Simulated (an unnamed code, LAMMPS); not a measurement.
## Amorphous Cd12Hg24S36 (72 atoms): a reference run and its variants

Density of this cell: 6.45 g/cm³. The cell holds 72 atoms: 12 Cd, 24 Hg and 36 S. Its edges and angles: a = 12.348 Å, b = 12.348 Å, c = 12.348 Å, α = 90.0°, β = 90.0°, γ = 90.0°. 72 atoms (12 Cd, 24 Hg, 36 S) placed at random at 6.45 g/cm³, melted at 2500 K for 10 ps at fixed volume with the Stillinger-Weber II-VI potential (Zhou et al., Phys. Rev. B 88, 085309 (2013)). Quenched from 2500 K to 100 K at 100 K/ps and fixed volume, held 5 ps, then minimised at fixed cell.

Geometry: as in the input.

Reference run: Kohn-Sham DFT, PBE, PAW (set soft_2, large core), plane waves (unnamed code), cutoff 420 eV, Γ point, fermi-dirac smearing of 0.025 eV.

| Quantity | Value |
| --- | --- |
| r.m.s. force component | 0.4335 eV/Å |
| pressure | -0.4484 GPa |
| spacing of highest filled and lowest empty level | 0.0363 eV |
| SCF cycles | 18 |
| time | 82 s on 4 threads of Arm Neoverse N1, shared host |

**Question.** The same geometry is run again with each of these changes. How far do the results move, and how long does each run take?
- small-core PAW
- functional LDA (small core)
- cutoff 200 eV
- dispersion D3(BJ)+ATM
- k-mesh 2×2×2
- cutoff 600 eV
- total_charge = 1

Differences are against the plane-wave reference (Kohn-Sham DFT, PBE, PAW (set soft_2, large core), plane waves), whose r.m.s. force component is 0.434 eV/Å. Energies are set beside the reference only for runs with its functional, potentials and electron count. The program adds a Pulay correction for the finite basis to its stress, so pressure follows the cutoff otherwise than in a code without one. Times are for 4 threads of Arm Neoverse N1, shared host. The reference's time includes ELF and grids, which some other runs skip.

```
                        run  Δ force, r.m.s. (meV/Å)  share of r.m.s. force (%)  Δ energy (meV/atom)  Δ pressure (GPa)  cycles    time  host memory (GiB)
                  reference                        -                          -                    -                 -      18    82 s                2.7
             small-core PAW                    0.726                      0.167                    -            0.0112      16    90 s                3.0
functional LDA (small core)                     83.2                       19.2                    -             -4.88      16    88 s                2.8
              cutoff 200 eV                     56.2                       13.0                 4134            -0.192      20    32 s                1.1
      dispersion D3(BJ)+ATM                     10.3                       2.38                    -             -1.75      18    77 s                2.7
               k-mesh 2×2×2                     65.8                       15.2                -4.33           -0.0872      18  12 min                6.5
              cutoff 600 eV                    0.225                     0.0519                -1.09           -0.0024      18   2 min                4.0
           total_charge = 1                     32.0                       7.39                    -                 -      17    75 s                2.7
```

Among the changes of functional, dispersion, potentials or spin set against this reference that can be judged, dispersion D3(BJ)+ATM moves the forces most, by 10 meV/Å r.m.s. (2.4 %). Left aside here: functional LDA (small core) (83 meV/Å). Among numerical settings the force difference runs from 0.23 meV/Å (cutoff 600 eV) to 66 meV/Å (k-mesh 2×2×2). The tighter setting k-mesh 2×2×2 moves forces by 15 %, so the reference isn't converged in that respect. 

[Logs are printed without paths, hosts, clocks, repeated set-up lines and the standing remarks that a program may print on its own settings, such as how far it seeks lower states.]

[Hosts, paths, dates, database ids (printed as entryN), source tags and the programs' standing remarks are cut or masked in the printed files.]
